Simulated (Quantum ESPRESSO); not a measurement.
The O K edge of atom 3 in RbHO (P2_1/m), with 1 H at 0.97 Å, 1 Rb at 2.78 Å, 4 Rb at 2.91 to 3.02 Å and 1 Rb at 3.31 Å (7-fold, site symmetry m), was computed in 2 ways: full core hole (charged cell) and no core hole. Program and functional: Quantum ESPRESSO XSpectra, PBEsol, Lorentzian half width 0.3 eV up to 4 eV, rising linearly to 2.5 eV at 25 eV; cells of 6 and 12 atoms (the run without a hole in the smaller).

Each run is counted from its own lowest empty level or Fermi level and scaled to a mean of 1 over its first 20 eV. (XSpectra's own axis starts at xe0, in the gap; it has been shifted.)

```csv
E (eV),run 1,run 2
-2.0,0.03,0.05
-1.0,0.05,0.09
0.0,0.09,0.29
1.0,0.29,1.82
2.0,0.91,0.82
3.0,1.58,1.54
4.0,1.17,1.26
5.0,1.15,1.13
6.0,1.40,1.37
7.0,1.35,1.12
8.0,1.28,1.08
9.0,1.15,0.98
10.0,1.01,0.83
11.0,0.94,0.80
12.0,0.89,0.81
13.0,0.86,0.81
14.0,0.88,0.85
15.0,0.96,0.90
16.0,1.01,0.91
17.0,0.97,0.85
18.0,0.90,0.79
19.0,0.84,0.75
20.0,0.80,0.73
21.0,0.78,0.73
22.0,0.77,0.73
23.0,0.76,0.72
24.0,0.75,0.71
25.0,0.73,0.69
26.0,0.72,0.68
27.0,0.71,0.66
28.0,0.69,0.64
29.0,0.67,0.62
30.0,0.65,0.60
31.0,0.63,0.58
32.0,0.61,0.58
```

**Question.** Which run is which?

Run 1: no core hole (area from −2 to 6 eV 6.0, main maxima 3.2 eV (1.65), 6.4 eV (1.45) and 15.9 eV (1.01)). Run 2: full core hole (charged cell) (area from −2 to 6 eV 7.7, main maxima 1.2 eV (2.14), 3.2 eV (1.56), 5.7 eV (1.40) and 15.6 eV (0.92)). With each curve scaled to its own mean, the area from −2 to 6 eV with the hole is 7.7 against 6.0, and the centre of weight from −1 to 20 eV moves by -0.9 eV: the hole pulls the absorber's empty states down.

Wall times in the study that this comes from, which may hold more runs than are used here (PBEsol, RbHO, cutoff 50 Ry), on shared hosts:

| program | run | atoms | k-mesh | core hole | hardware | wall time |
| --- | --- | --- | --- | --- | --- | --- |
| Quantum ESPRESSO's pw.x | SCF | 6 | 7×7×5 | – | 4 MPI ranks of Intel Xeon Platinum 8259CL at 2.50GHz (Skylake/Cascade Lake) | 52 s |
| Quantum ESPRESSO's xspectra.x | a stored spectrum broadened anew | 6 | 6×6×4 | – | 1 thread of Intel Xeon Platinum 8259CL at 2.50GHz (Skylake/Cascade Lake) | 8.6 s |
| Quantum ESPRESSO's pw.x | SCF | 12 | 3×3×3 | FCH | 4 MPI ranks of Intel Xeon Platinum 8259CL at 2.50GHz (Skylake/Cascade Lake) | 53 s |
| Quantum ESPRESSO's xspectra.x | a stored spectrum broadened anew | 12 | 4×4×4 | FCH | 1 thread of Intel Xeon Platinum 8259CL at 2.50GHz (Skylake/Cascade Lake) | 4.7 s |

Each time is that of one step. Some steps read the files of earlier runs, which need not all be listed here.

[Banner, clock and machine lines of the logs are left out without a mark of their own.]

[Logs are printed without paths, hosts, clocks, repeated set-up lines and the standing remarks that a program may print on its own settings, such as how far it seeks lower states.]

[Hosts, paths, dates, database ids (printed as entryN), source tags and the programs' standing remarks are cut or masked in the printed files.]

[Lists of maxima count a maximum above −3 eV only where it reaches 4 % of the highest in the window and stands out from its surroundings by 2 % of it (1.5 % where it reaches 55 %); shoulders and weaker maxima are passed over, and of the rest the first, up to two pre-edge ones and the few strongest are named.]

[This study's Quantum ESPRESSO runs used version 7.5.]
